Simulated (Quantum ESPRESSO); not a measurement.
# Magnetic state of CoTe from several starts, part 2 of 2

Wanted: the moments of CoTe and the energy of each order that was tried.

Quantum ESPRESSO 7.5; PBEsol; plane waves with GBRV 1.5 PBEsol potentials, no spin-orbit coupling.

So far, absolute magnetization (μB): step 3 (run 2, typed as antiferro q=(0,1/2,0) +−−+) 0.021.

The database entry behind the starting cell differs from later determinations by our own check (0.1 to 0.3 % short, probably kX units), so it need not match the best structure at ambient conditions.

**4. Run 3 (antiferro q=(0,1/2,1/2) +−+−)**

The cell is doubled to 8 atoms to hold this order.

Contents of pw.in:

```
&CONTROL
  calculation = 'scf'
  prefix = 'pwscf'
  outdir = './tmp'
  pseudo_dir = './pseudo'
  disk_io = 'nowf'
/
&SYSTEM
  ibrav = 0
  nat = 8
  ntyp = 3
  ecutwfc = 40
  ecutrho = 280
  nbnd = 59
  occupations = 'smearing'
  smearing = 'fd'
  degauss = 0.00367493
  nspin = 2
  starting_magnetization(1) = 0.1765
  starting_magnetization(2) = -0.1765
  starting_magnetization(3) = 0
/
&ELECTRONS
  conv_thr = 1.6d-08
  electron_maxstep = 150
  mixing_beta = 0.3
/
ATOMIC_SPECIES
Co1    58.9332 co_pbesol_v1.2.uspp.F.UPF
Co2    58.9332 co_pbesol_v1.2.uspp.F.UPF
Te    127.6000 te_pbesol_v1.uspp.F.UPF
CELL_PARAMETERS angstrom
   3.8860000000    0.0000000000    0.0000000000
  -3.8860000000    6.7307494382    0.0000000000
  -1.9430000000    3.3653747191    5.3600000000
ATOMIC_POSITIONS crystal
Co1     0.0000000000    0.0000000000    0.0000000000
Co2     0.0000000000    0.5000000000    0.0000000000
Co1     0.0000000000    0.7500000000    0.5000000000
Co2     0.0000000000    0.2500000000    0.5000000000
Te      0.3333333333    0.2083333333    0.2500000000
Te      0.3333333333    0.7083333333    0.2500000000
Te      0.6666666667    0.7916666666    0.7500000000
Te      0.6666666667    0.2916666666    0.7500000000
K_POINTS automatic
6 3 6 0 0 0
```

The run is started by

```
> OMP_NUM_THREADS=1 mpirun -n 4 pw.x -nk 4 -in pw.in > pw.out
```

The program printed:

```text
     [... lines left out ...]
Program PWSCF v.7.5 starts
     [... lines left out ...]
     number of atoms/cell      =            8
     [... lines left out ...]
     number of electrons       =        92.00
     number of Kohn-Sham states=           59
     kinetic-energy cutoff     =      40.0000  Ry
     charge density cutoff     =     280.0000  Ry
     scf convergence threshold =      1.6E-08
     [... lines left out ...]
      4 Sym. Ops. (no inversion) found ( 2 have fractional translation)
     [... lines left out ...]
     number of k points=    26  Fermi-Dirac smearing, width (Ry)=  0.0037
     [... lines left out ...]
     iteration # 22     ecut=    40.00 Ry     beta= 0.30
     [... lines left out ...]
     Magnetic moment per site  (integrated on atomic sphere of radius R)
     atom   1 (R=0.277)  charge= 15.9445  magn= -0.0006
     atom   2 (R=0.277)  charge= 15.9445  magn= -0.0003
     atom   3 (R=0.277)  charge= 15.9445  magn= -0.0006
     atom   4 (R=0.277)  charge= 15.9445  magn= -0.0003
     atom   5 (R=0.277)  charge=  2.9030  magn= -0.0000
     atom   6 (R=0.277)  charge=  2.9030  magn= -0.0000
     atom   7 (R=0.277)  charge=  2.9030  magn= -0.0000
     atom   8 (R=0.277)  charge=  2.9030  magn= -0.0000
     [... lines left out ...]
     the Fermi energy is    12.9143 ev
!    total energy              =   -1298.85172354 Ry
     estimated scf accuracy    <          5.0E-09 Ry
     smearing contrib. (-TS)   =      -0.00452935 Ry
     [... lines left out ...]
     total magnetization       =    -0.00 Bohr mag/cell
     absolute magnetization    =     0.00 Bohr mag/cell
     convergence has been achieved in  22 iterations
```

Run time: 1.8 min. Hardware: 4 MPI ranks of Intel Xeon Platinum 8375C at 2.90GHz (Ice Lake), shared host; peak memory 1 GiB; 7.2 min of CPU time.

Spin moment in the atom's sphere by atom:

| atom | spin moment in the atom's sphere (μB) |
| --- | --- |
| Co1 | -0.0006 |
| Co2 | -0.0003 |
| Co3 | -0.0006 |
| Co4 | -0.0003 |
| Te5 | 0.0000 |
| Te6 | 0.0000 |
| Te7 | 0.0000 |
| Te8 | 0.0000 |

Read from the output:

```
smearing term TS       : 0.06162 eV
magnetization          : 0 μB
absolute magnetization : 0 μB
final state            : non-magnetic
```

**5. Run 4, typed as no spin polarisation**

Contents of pw.in:

```
&CONTROL
  calculation = 'scf'
  prefix = 'pwscf'
  outdir = './tmp'
  pseudo_dir = './pseudo'
  disk_io = 'nowf'
/
&SYSTEM
  ibrav = 0
  nat = 4
  ntyp = 2
  ecutwfc = 40
  ecutrho = 280
  nbnd = 32
  occupations = 'smearing'
  smearing = 'fd'
  degauss = 0.00367493
/
&ELECTRONS
  conv_thr = 8d-09
  electron_maxstep = 150
  mixing_beta = 0.3
/
ATOMIC_SPECIES
Co     58.9332 co_pbesol_v1.2.uspp.F.UPF
Te    127.6000 te_pbesol_v1.uspp.F.UPF
CELL_PARAMETERS angstrom
   3.8860000000    0.0000000000    0.0000000000
  -1.9430000000    3.3653747191    0.0000000000
   0.0000000000    0.0000000000    5.3600000000
ATOMIC_POSITIONS crystal
Co      0.0000000000    0.0000000000    0.0000000000
Co      0.0000000000    0.0000000000    0.5000000000
Te      0.3333333333    0.6666666667    0.2500000000
Te      0.6666666667    0.3333333333    0.7500000000
K_POINTS automatic
6 6 6 0 0 0
```

The program printed:

```text
     [... lines left out ...]
Program PWSCF v.7.5 starts
     [... lines left out ...]
     number of atoms/cell      =            4
     [... lines left out ...]
     number of electrons       =        46.00
     number of Kohn-Sham states=           32
     kinetic-energy cutoff     =      40.0000  Ry
     charge density cutoff     =     280.0000  Ry
     scf convergence threshold =      8.0E-09
     [... lines left out ...]
     24 Sym. Ops., with inversion, found (12 have fractional translation)
     [... lines left out ...]
     number of k points=    28  Fermi-Dirac smearing, width (Ry)=  0.0037
     [... lines left out ...]
     iteration # 26     ecut=    40.00 Ry     beta= 0.30
     [... lines left out ...]
     the Fermi energy is    12.9143 ev
!    total energy              =    -649.42586540 Ry
     estimated scf accuracy    <          2.8E-10 Ry
     smearing contrib. (-TS)   =      -0.00226465 Ry
     [... lines left out ...]
     convergence has been achieved in  26 iterations
```

The job ended after 16 s (4 MPI ranks; peak memory 0.41 GiB).

Read from the output:

```yaml
smearing_term_ts: 0.03081 eV
final_state: non-magnetic (no spin polarisation)
```

**6. Ranking**

An order is kept where moments of 0.15 μB or more survive with the typed signs; meshes match where a doubled cell samples the same k points as the first cell.

Orders:

| start | final state | typed order kept | energy over the lowest (meV a seeded atom) | largest site moment (μB) | net moment (μB a cell of the first run) | mesh matched | CPU time (s) |
| --- | --- | --- | --- | --- | --- | --- | --- |
| ferro ++ | non-magnetic | no | 0.02555 | 0 | 8.35e-4 | yes | 109.2 |
| antiferro q=(0,1/2,0) +--+ | non-magnetic | no | 0.02572 | 0.004937 | 0 | yes | 627.4 |
| antiferro q=(0,1/2,1/2) +-+- | non-magnetic | no | 0.02469 | 6.14e-4 | 8.45e-4 | yes | 429.8 |
| no spin polarisation | non-magnetic | - | 0 | 0 | 0 | yes | 63.59 |

**7. What came out**

```json
{
 "lowest state found": "non-magnetic (from ferro ++, antiferro q=(0,1/2,0) +--+, antiferro q=(0,1/2,1/2) +-+- and no spin polarisation)",
 "largest site moment": "0 μB"
}
```

In words: The lowest state carries no moment, and no start kept one. This is the lowest of 4 collinear or spinless starts, no proof of the ground state.

[Logs and program files are shortened in this print: banners, set-up blocks, solver, clock and traceback lines can be left out without a mark of their own.]

[Logs are printed without paths, hosts, clocks, repeated set-up lines and the standing remarks that a program may print on its own settings, such as how far it seeks lower states.]

[Hosts, paths, dates, database ids (printed as entryN), source tags and the programs' standing remarks are cut or masked in the printed files.]

[Where a cell is said to come from a database of computed structures, the database is the Materials Project.]
